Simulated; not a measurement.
# Bands by layer and vacuum level of monolayer CuTe, part 2 of 3

Wanted: the bands by layer, the work function or ionisation potential, and valence spectra of monolayer CuTe.

DFT, PBEsol, plane-wave PAW, default files, scalar-relativistic (the session's first sound run).

So far, work function, upper face (eV): step 2 (relaxation) 4.35.

## Step 3: Layer-resolved bands, DOS and potential

The main run: bands along the zone's path, the projected DOS and the planar potential.

input.yaml

```yaml
crystal:
  lattice:
    - [3.0882538983, 0.0, 0.0]
    - [0.0, 3.8831530192, 0.0]
    - [0.0, 0.0, 18.8772744]
  atoms:
    - { symbol: Te, position: [0.5, 0.5, 0.6036831333] }
    - { symbol: Cu, position: [0.5, 0.0, 0.5150602453] }
    - { symbol: Cu, position: [0.0, 0.5, 0.4849397547] }
    - { symbol: Te, position: [0.0, 0.0, 0.3963168667] }
kpoints:
  mp_grid: { grid: [8, 8, 1] }
scf:
  occupations: { method: fermi_dirac, width: 0.02 }
  n_extra_bands: 8
hamiltonian:
  xc: pbesol
  pseudopotentials: { kind: paw }
output:
  forces: true
  write_potential: true
  volumetric_format: []
  efg: { contact_densities: true }
  dos:
    projected: true
    de: 0.05
    e_range: [-30, 12]
    method: { smearing: { sigma: 0.12, scheme: gaussian } }
  eigenstates:
    kpoints:
      - [0.5, 0.0, 0.0]
      - [0.46428571, 0.0, 0.0]
      - [0.42857143, 0.0, 0.0]
      - [0.39285714, 0.0, 0.0]
      - [0.35714286, 0.0, 0.0]
      - [0.32142857, 0.0, 0.0]
      # [... 40 more points ...]
      - [0.5, 0.1, 0.0]
      - [0.5, 0.05, 0.0]
    e_range: [-8.0, 6.0]
    unfold:
      supercell_matrix: [[1, 0, 0], [0, 1, 0], [0, 0, 1]]
      layers:
        axis: 3
        edges: [0.184422, 0.418473, 0.468216, 0.531784, 0.581527, 0.815578]
```

Started as:

```console
$ dft run input.yaml --threads 4 --pin off --max-ram 12288MiB --backend cpu --events-out ev --progress --plain --runs-dir out
```

Numbers of over 12 decimals in the logs are rounded to 6 here.

Output:

```text
[...]
Te: output.efg is read without spin–orbit coupling, which moves field gradients at and beside such atoms by some per cent and up to a factor of two; PAW files take it under magnetization.noncollinear and magnetization.spin_orbit
[...]
Crystal: 4 atoms, lattice volume = 226.379 Å³
Basis set: ecut = 420 eV, 4441 PW (Γ), exchange–correlation on 48×54×256 points (8 copies of the dense FFT grid, shifted against one another)
Bands: 43, of which v1, the nominal top of the filled ones, is band 35 counted from 1 (34 counted from 0)
Symmetry: 8 space group operations
[...]
k-points: 25 of 64
[...]
SCF iter   1: F=—  HF=-26980.733749 eV  |F-HF|=—  |Δ(HF+E_count)|=         —  Δρ=6.36e-3  dr2=1.09e-1  ethr=1.77e-3  ⟨swp⟩=9.9  Hψ=5238  notcnv=0  defer=2
[...]
SCF iter   9: F=-26980.718153 eV  HF=-26980.718153 eV  |F-HF|=6.14e-9  |Δ(HF+E_count)|=   5.43e-8  Δρ=9.26e-7  dr2=1.83e-9  ethr=1.43e-10  ⟨swp⟩=19.1  Hψ=8510  notcnv=0
SCF 1 converged in 9 iterations: F = -26980.718153 eV  dr2 = 1.83e-9
[...]
NSCF: frozen V_eff on 48 k-points
SCF converged after 9 iterations
Free energy (F): -26980.718153 eV
[...]
Internal energy: -26980.715334 eV  (E = F + TS)
E sigma→0 (E₀):  -26980.716743 eV
Entropy (-TS):   -0.002819 eV (-0.705 meV/atom)
Fermi energy:    1.978514 eV
[...]
--- Forces (eV/Å), atoms counted from 1 ---
  atom   1  Te     0.00000000     0.00000000     0.14750080
  atom   2  Cu     0.00000000     0.00000000    -0.03422253
  atom   3  Cu     0.00000000     0.00000000     0.03422253
  atom   4  Te     0.00000000     0.00000000    -0.14750080
  max |Σ_I F_I| component: 1.26e-29 eV/Å
--- PAW observables at the nuclei: V_zz in 10²¹ V/m², potentials from the cell's mean, atoms counted from 1 ---
  atom   1  Te V_zz =   +31.027259   η = 0.3133   by run symmetry: allowed
            electrostatic potential = -8638.773946 V   contact ρ = 1466675.750257 e/Å³
  atom   2  Cu V_zz =    -2.177969   η = 0.0502   by run symmetry: allowed
            electrostatic potential = -3747.152433 V   contact ρ = 147250.194968 e/Å³
  atom   3  Cu V_zz =    -2.177969   η = 0.0502   by run symmetry: allowed
            electrostatic potential = -3747.152433 V   contact ρ = 147250.194968 e/Å³
  atom   4  Te V_zz =   +31.027259   η = 0.3133   by run symmetry: allowed
            electrostatic potential = -8638.773946 V   contact ρ = 1466675.750257 e/Å³
--- Band table (eV; the first three rows and the last of 25) ---
  k-point 0: bands = [... 31 lower, -0.2659, -0.0530, 1.8550, 3.7129, 3.9497, 4.7217, 5.0486, 5.6961, ... 4 higher]
  k-point 1: bands = [... 31 lower, -0.1591, -0.1242, 1.1030, 4.0858, 4.1487, 5.0809, 5.1312, 5.6895, ... 4 higher]
  k-point 2: bands = [... 31 lower, -0.2950, -0.2916, 0.2437, 4.0730, 4.4246, 4.5783, 5.1526, 6.3466, ... 4 higher]
  k-point 24: bands = [... 31 lower, -0.5263, -0.1438, -0.1438, 0.1551, 0.1551, 4.5748, 4.5748, 4.9302, ... 4 higher]
```

Wall time 5.7 s (4 threads of Intel Xeon Gold 6455B (Sapphire Rapids), shared host); peak memory 0.79 GiB; 21 s of CPU time.

This step gave:

```yaml
free_energy: -26980.7182 eV
energy_at_zero_smearing: -26980.7167 eV
smearing_term_ts: 0.002819 eV
fermi_energy: 1.979 eV
zero_of_energy: Fermi level
share_of_occupied_states_in_no_projected_shell: 0.0137 of the occupied states in the window
dos_at_the_fermi_level: 1.444 states/eV/cell
work_function_upper_face: 4.115 eV
work_function_lower_face: 4.115 eV
```

A(k,E), total over k along the path and E. Zero: Fermi level.

Ten even steps from '_' (0.0 eV⁻¹) to '@' (7.3 eV⁻¹), each cell a mean:
```
______..::______::--::__________________----..____..--______
______..__..::::------::::--====______--========++--________
__::..::::..__....__..++----..__----==..__..====++++==______
--__..____..::--====--......--==++..__________________======
..::__________::____________________________________________
--::..______..____________________::______________________::
::::..........____________________....__________________----
____....__..==::::..________________..________________::..__
__......::::________..______________....____________..::____
::....::::--..______....______________--::________::--::----
::::__..==::..::..____....____________::++++++++####==::....
__..====::..--==****==++++**++++**++++::::====**==..________
@@@@**==--==**++==++******##****====--++==++++--==++##@@@@@@
++====**##++++**######++====++****++++******++==####==::==++
======--++##**++==++==******######%%@@@@%%@@@@@@****%%%%++==
..----++++::::......__::::--==++==++========++++++++==--::..
----::--::::::::------::::::..________________________::----
____++::________........::____________::==::________________
__--....::________________::______::==--__--==--::....______
==..______..::..____..::::::====--::__________....::----++==
______________........______________________________________
____________________________________________________________
```
Columns: k along the path (Å⁻¹) from 0 to 3.65 (not evenly spaced); rows upwards: E (eV) from -7.7 to 3.73.

A(k,E), top over k along the path and E. Zero: Fermi level.

Ten even steps from '0' (0.00 eV⁻¹) to '9' (1.14 eV⁻¹), each cell a mean:
```
000131014630111000004410015000
001112326785589800057655650000
032432032139753266720166765100
512002468862325893000000000676
131000151000010011000000000000
543000310000000005000000000004
443333210000000002300000000055
002203744300000000200000000310
011134000110000000220000001300
211243100021000000052000024233
110253110001100000025554674211
002200234322222233311224200000
111101100100010000011110001221
111111222241000000022211231111
000022111112111112344677554200
011330000001235755435665433210
332311111222232000000000000122
016300000001200000024200000000
052130000000020002530353322100
820002210012236552000002236688
000000012210000000000000000000
000000000000000000000000000000
```
Columns: k along the path (Å⁻¹) from 0 to 3.65 (not evenly spaced); rows upwards: E (eV) from -7.7 to 3.73.

A(k,E), middle over k along the path and E. Zero: Fermi level.

Values in eV⁻¹, 12 rows by 16 columns, each cell a mean:
```
0.0 0.1 0.4 0.3 0.2 0.4 0.1 0.1 0.1 0.0 0.4 0.9 0.7 0.7 0.2 0.0
0.2 0.5 0.2 0.2 0.3 0.3 0.5 0.4 0.5 0.5 0.3 0.3 0.6 0.7 0.6 0.2
0.4 0.1 0.0 0.1 0.2 0.0 0.1 0.2 0.1 0.1 0.0 0.0 0.0 0.0 0.0 0.4
0.5 0.4 0.2 0.3 0.1 0.0 0.0 0.0 0.0 0.1 0.0 0.0 0.0 0.0 0.0 0.5
0.2 0.4 0.5 0.2 0.2 0.2 0.0 0.0 0.0 0.1 0.3 0.0 0.0 0.1 0.6 0.1
0.8 0.3 0.9 0.7 0.6 0.3 0.5 0.1 0.1 0.1 1.2 1.3 1.3 2.0 1.1 1.0
2.8 2.4 1.4 2.5 2.7 3.2 3.1 3.3 3.1 2.7 1.9 2.5 2.7 2.0 2.5 2.8
2.3 3.1 3.4 3.2 2.9 3.0 3.4 3.7 4.1 4.1 3.9 3.5 3.0 3.0 3.1 2.1
2.1 1.4 1.6 1.1 1.1 1.1 1.1 1.3 1.4 1.2 1.1 1.1 1.5 1.9 1.7 2.1
0.2 0.9 0.6 0.6 0.7 0.7 0.5 0.1 0.1 0.1 0.6 0.6 0.1 0.1 0.1 0.1
0.3 0.1 0.3 0.4 0.3 0.3 0.5 0.6 0.5 0.4 0.1 0.2 0.5 0.4 0.3 0.3
0.0 0.0 0.0 0.0 0.2 0.1 0.0 0.0 0.0 0.0 0.0 0.0 0.0 0.0 0.0 0.0
```
Columns: k along the path (Å⁻¹) from 0 to 3.65 (not evenly spaced); rows upwards: E (eV) from -7.7 to 3.73.

Peaks of A(k,E) at the labelled points: for each region the eleven nearest the zero at most, each over 6 % of that point's highest, and the highest may be left out; weight and spread sum the levels within three half widths or 0.3 eV, so near peaks share levels. Peaks of the spectral function, the first 40 of 111 rows:

```csv
point,weight on,E (eV),A (1/eV),weight near the peak,rms spread of levels (eV)
X,total,-6.38,12.62,2,0
X,total,-4.7,12.83,2,0
X,total,-3.98,12.85,2,0
X,total,-3.42,12.55,2,0
X,total,-2.84,13.82,4,0.088
X,total,-2.66,13.43,4,0.088
X,total,-1.4,12.76,2,0
X,total,0.68,12.3,2,0
X,total,1.8,12.38,2,0
X,top,-6.38,3.41,0.541,0
X,top,-4.7,1.691,0.265,0
X,top,-3.42,0.527,0.084,0
X,top,-2.84,0.257,0.123,0.077
X,top,-2.66,0.587,0.123,0.077
X,top,-1.4,1.946,0.306,0
X,top,0.68,3.462,0.564,0
X,top,1.8,2.892,0.467,0
X,middle,-6.38,1.485,0.233,0
X,middle,-4.7,7.483,1.165,0
X,middle,-3.98,10.46,1.635,0
X,middle,-3.42,8.681,1.381,0
X,middle,-2.84,10.29,3.026,0.088
X,middle,-2.66,10.3,3.026,0.088
X,middle,-1.4,6.248,0.978,0
X,middle,0.68,2.942,0.477,0
X,middle,1.8,3.327,0.537,0
Γ,total,-3.36,15.19,3,0.03
Γ,total,-2.86,6.91,2,0.137
Γ,total,-2.58,6.987,3,0.234
Γ,total,-2.26,11.38,3,0.111
Γ,total,-2.04,6.929,3,0.111
Γ,total,-0.12,6.376,1,0
Γ,total,1.74,6.623,2,0.118
Γ,total,1.98,6.495,2,0.118
Γ,total,2.74,6.577,1,0
Γ,total,3.06,6.385,1,0
Γ,total,3.72,7.407,2,0.063
Γ,top,-3.72,0.394,0.06,0.019
Γ,top,-3.34,0.799,0.169,0.034
Γ,top,-2.26,1.802,0.332,0.022
```

The DOS has structure finer than the step of the table below, so its rows give means over 1 eV, whole bins alone (the curve runs from -15.3 to 5.08 eV). Peaks (eV: height): total -3.8: 10.8, -3.2: 11.2, -2.6: 11.1, -1.6: 5.09; Cu 3d -3.8: 9.05, -3.2: 9.14, -2.6: 9.95; Te 5p -5.6: 1.90, -4.3: 2.32, -1.6: 2.43, -0.9: 2.46; Te 5s -12.6: 2.40, -11.8: 1.47, -11.0: 1.86; Cu 4s 2.0: 0.805, 2.4: 0.850, 2.8: 1.26, 3.4: 0.870.

* holds the states left over by the projection beside any projected weight of its own. DOS against E, zero at the Fermi level; means over each step; values in states/eV/cell:

```csv
E (eV),total,Cu 3d,Te 5p,Te 5s,Cu 4s,Cu 4p*
-14,0.0561,2.4e-4,8.1e-4,0.0348,0.0202,7.2e-6
-13,1.36,0.0235,0.0542,1.06,0.225,1.0e-3
-12,1.32,0.0404,0.107,1.06,0.110,0.00241
-11,1.19,0.0559,0.0624,1.01,0.0615,0.00530
-10,0.0655,0.00368,0.00117,0.0595,6.1e-4,5.2e-4
-9,0,0,0,0,0,0
-8,0,0,0,0,0,0
-7,0.302,0.0359,0.138,0.0465,0.0766,0.00451
-6,2.41,0.427,1.28,0.147,0.520,0.0327
-5,3.11,1.50,1.28,0.0940,0.193,0.0442
-4,7.72,5.84,1.55,0.126,0.116,0.0908
-3,9.34,8.09,1.02,0.0610,0.0595,0.102
-2,4.38,2.63,1.51,0.0302,0.103,0.112
-1,2.48,0.868,1.43,0.0531,0.0512,0.0773
0,0.792,0.148,0.594,0.0122,0.00688,0.0309
1,0.918,0.0709,0.761,0.0391,0.00862,0.0385
2,1.76,0.0552,0.594,0.0554,0.535,0.518
3,3.09,0.106,1.06,0.0607,0.887,0.981
4,1.77,0.0233,0.118,0.0114,0.332,1.29
```

This run's widths, added to any smearing of the DOS itself: Gaussian 0.45 eV, Lorentzian 0.1 eV plus 0.05 an eV of depth. Table of intensity by binding energy, zero at the Fermi level; values in % of the maximum within 13 eV:

```csv
binding energy (eV),21.2 eV,100 eV,150 eV,1486.7 eV,5414.7 eV
-1.0,1.03,0.694,0.694,0.903,1.61
-0.5,1.75,1.01,1.01,1.43,2.83
0.0,7.76,2.57,2.57,5.23,13.9
0.5,17.6,6.18,6.19,12.1,31.7
1.0,40.2,15.1,15.1,28.2,71.5
1.5,49.5,24.4,24.4,37.4,79.3
2.0,55.6,37.6,37.6,47.0,75.8
2.5,76.3,76.5,76.5,76.4,71.5
3.0,94.5,99.2,99.2,97.0,83.7
3.5,98.7,96.2,96.2,98.1,99.9
4.0,82.6,73.4,73.5,79.1,95.2
4.5,62.2,41.8,41.8,53.3,90.6
5.0,38.7,21.7,21.7,31.8,65.6
5.5,31.1,12.1,12.1,24.3,66.8
6.0,24.4,7.15,7.17,18.6,59.2
6.5,16.8,4.30,4.32,13.0,44.7
7.0,5.59,1.87,1.87,4.75,15.6
7.5,2.25,1.02,1.03,2.12,6.42
8.0,1.37,0.731,0.732,1.49,4.66
8.5,0.976,0.580,0.581,1.29,4.49
9.0,0.761,0.498,0.499,1.33,5.27
9.5,0.651,0.478,0.480,1.69,7.62
10.0,0.678,0.586,0.590,2.99,15.1
10.5,1.03,1.03,1.04,7.02,37.6
11.0,1.36,1.58,1.59,12.2,66.0
11.5,-,1.56,1.58,12.9,70.4
12.0,-,1.57,1.59,14.0,76.9
12.5,-,1.57,1.59,15.0,82.9
13.0,-,1.14,1.15,11.1,61.6
13.5,-,0.613,0.621,5.75,31.5
14.0,-,0.322,0.325,2.55,13.7
14.5,-,0.206,0.208,1.32,6.91
15.0,-,0.156,0.157,0.844,4.28
```

Maxima picked by a test of local sharpness, so broad peaks and shoulders can be missing; peaks within 0.45 eV of a curve's cut are left out. Valence peaks, by row:

```csv
photon energy (eV),binding energy (eV),height (% of the maximum within 13 eV),main shell,its share (%)
21.2,3.35,100,Cu 3d,75.48
100,3.15,100,Cu 3d,99.42
150,3.15,100,Cu 3d,99.4
1487,12.45,15.01,Te 5s,87.7
1487,3.25,100,Cu 3d,86.9
5415,12.5,83.05,Te 5s,92.86
5415,5.6,67.44,Te 5p,67.77
5415,3.5,100,Te 5p,51.19
5415,1.65,81.69,Te 5p,79.62
```

From the Fermi level. Table of planar mean, electrostatic potential by z:

```csv
z (Å),"planar mean, electrostatic potential (eV)"
0.0,4.11
0.5,4.11
1.0,4.11
1.5,4.11
2.0,4.11
2.5,4.11
3.0,4.11
3.5,4.11
4.0,4.11
4.5,4.10
5.0,4.06
5.5,3.90
6.0,3.22
6.5,0.283
7.0,-2.63
7.5,0.130
8.0,-3.62
8.5,-4.27
9.0,-10.1
9.5,-14.2
10.0,-8.29
10.5,-3.92
11.0,-2.68
11.5,-0.0148
12.0,-2.83
12.5,1.44
13.0,3.49
13.5,3.97
14.0,4.08
14.5,4.11
15.0,4.11
15.5,4.11
16.0,4.11
16.5,4.11
17.0,4.11
17.5,4.11
18.0,4.11
18.5,4.11
```

Shapes are the site's partial DOS without matrix elements, which overweights lines from ligand s bands. Intensity, Cu L-alpha against emission energy less the core level's binding energy, zero at the Fermi level; read off at these points:

emission energy less the core level's binding energy (eV), intensity, Cu L-alpha (% of the unpolarised maximum) and a bar:
```
   -15.00        0.3 
   -14.50        0.3 
   -14.00        0.4 
   -13.50        0.5 
   -13.00        0.7 
   -12.50        0.9 
   -12.00        1.0 
   -11.50        1.1 
   -11.00        1.2 
   -10.50        1.1 
   -10.00        1.1 
    -9.50        1.1 
    -9.00        1.3 
    -8.50        1.6 
    -8.00        2.0 #
    -7.50        2.7 #
    -7.00        4.1 #
    -6.50        6.7 ##
    -6.00       10.6 ###
    -5.50       17.1 #####
    -5.00       28.7 #########
    -4.50       48.7 ###############
    -4.00       76.5 #######################
    -3.50       96.6 #############################
    -3.22       99.9 ##############################
    -3.00       98.7 ##############################
    -2.50       78.5 ########################
    -2.00       46.9 ##############
    -1.50       30.3 #########
    -1.00       19.2 ######
    -0.50       10.5 ###
     0.00        5.7 ##
     0.50        3.4 #
     1.00        2.4 #
```

The spectra weight each projected shell by its atomic cross section (Dirac–Hartree–Slater) and angular factor, for unpolarised light with the analyser at 54.7° from the beam. Broadening, on top of any smearing of the DOS itself: a Gaussian of 0.45 eV and a Lorentzian of 0.1 eV plus 0.05 times the binding energy (full widths), Fermi edge at 77 K. Each atom is damped by exp[−depth/(λ cos θ)], θ = 45° from the normal, λ from the universal curve. Curves are cut 10 eV under the photon energy, above any shell that the free atom's threshold puts out of reach, or at the lower edge of the window: 11.2 eV at 21.2 eV, 15.3 eV at 100 eV, 15.3 eV at 150 eV, 15.3 eV at 1486.7 eV and 15.3 eV at 5414.7 eV. A star in tables and legends marks shells that hold the states left over by the projection (1.4 % of the filled ones), a stand-in for orbitals that the files don't project on. Dipole terms alone, which is rough above 3 keV; no background, satellites or final-state effects.

Share of each shell in the spectrum's area (%), by photon energy:

```csv
shell,21.2 eV,100 eV,150 eV,1486.7 eV,5414.7 eV
Te 5s,0.2,1.2,1.2,12.9,37.1
Te 5p,43.7,1.3,1.4,22.1,44.6
Cu 4s,0.1,0.2,0.2,1.8,3.9
Cu 3d,55.9,97.2,97.1,63.1,14.4
```

Cross sections used, in Mb an electron:

```csv
shell,21.2 eV,100 eV,150 eV,1486.7 eV,5414.7 eV
Te 5s,0.034,0.042,0.027,8.4e-4,7.4e-5
Te 5p,1.4,0.020,0.013,6.2e-4,3.9e-5
Cu 4s,0.027,0.018,0.011,2.8e-4,1.9e-5
Cu 3d,0.80,0.72,0.44,8.0e-4,5.5e-6
```

Regions along c: top from 11.0 to 15.4 Å, middle from 8.8 to 10.0 Å.

States with weight above 0.08 nearest the zero at X of the zone, within the window kept, -6.8 to 3.8 eV (levels that the program groups as degenerate share a row):

```csv
E (eV),"weight, total","weight, top","weight, middle"
-6.38,2.00,0.54,0.23
-4.70,2.00,0.27,1.17
-3.98,2.00,0.02,1.64
-3.41,2.00,0.08,1.38
-2.84,2.00,0.03,1.49
-2.67,2.00,0.09,1.54
-1.40,2.00,0.31,0.98
0.67,2.00,0.56,0.48
1.79,2.00,0.47,0.54
```

States with weight above 0.08 nearest the zero at Γ of the zone, within the window kept, -6.8 to 3.8 eV (levels that the program groups as degenerate share a row):

```csv
E (eV),"weight, total","weight, top","weight, middle"
-2.86,1.00,0.00,0.80
-2.58,1.00,0.00,0.92
-2.29,1.00,0.17,0.35
-2.24,1.00,0.16,0.42
-2.03,1.00,0.00,0.94
-0.12,1.00,0.30,0.26
1.73,1.00,0.29,0.17
1.97,1.00,0.29,0.09
2.74,1.00,0.21,0.24
3.07,1.00,0.36,0.07
```

States with weight above 0.08 nearest the zero at Y of the zone, within the window kept, -6.8 to 3.8 eV (levels that the program groups as degenerate share a row):

```csv
E (eV),"weight, total","weight, top","weight, middle"
-6.45,2.00,0.40,0.50
-4.51,2.00,0.45,0.63
-3.91,2.00,0.09,1.42
-3.54,2.00,0.01,1.68
-3.10,2.00,0.05,1.67
-2.68,2.00,0.00,1.68
-2.32,2.00,0.17,1.27
2.02,2.00,0.55,0.47
3.11,2.00,0.69,0.12
```

States with weight above 0.08 nearest the zero at S of the zone, within the window kept, -6.8 to 3.8 eV (levels that the program groups as degenerate share a row):

```csv
E (eV),"weight, total","weight, top","weight, middle"
-6.17,2.00,0.41,0.51
-4.23,2.00,0.35,0.89
-3.91,2.00,0.23,1.10
-3.64,2.00,0.25,1.03
-3.21,2.00,0.02,1.57
-2.50,2.00,0.06,1.74
-2.12,2.00,0.28,0.77
-1.82,2.00,0.24,1.22
2.60,2.00,0.47,0.46
2.95,2.00,0.36,0.87
```

The largest force component on a free atom is 0.148 eV/Å. The relaxation held a dispersion term that this run leaves out, so the two needn't agree; the term doesn't enter the levels. The work function differs by 0.23 eV from that of the relaxation's coarser mesh, a measure of the mesh error. At the Fermi level the DOS is 1.44 states/eV a cell, and on the broadened curves Te 5p holds 74 % of the total there.

(Part 2 of 3 ends here.)

[Logs are printed without paths, hosts, clocks, repeated set-up lines and the standing remarks that a program may print on its own settings, such as how far it seeks lower states.]

[Hosts, paths, dates, database ids (printed as entryN), source tags and the programs' standing remarks are cut or masked in the printed files.]

[Maps of the electrostatic potential energy from the program leave out the sawtooth potential of an applied field or a dipole correction, so their vacuum need not be flat; work functions include it.]
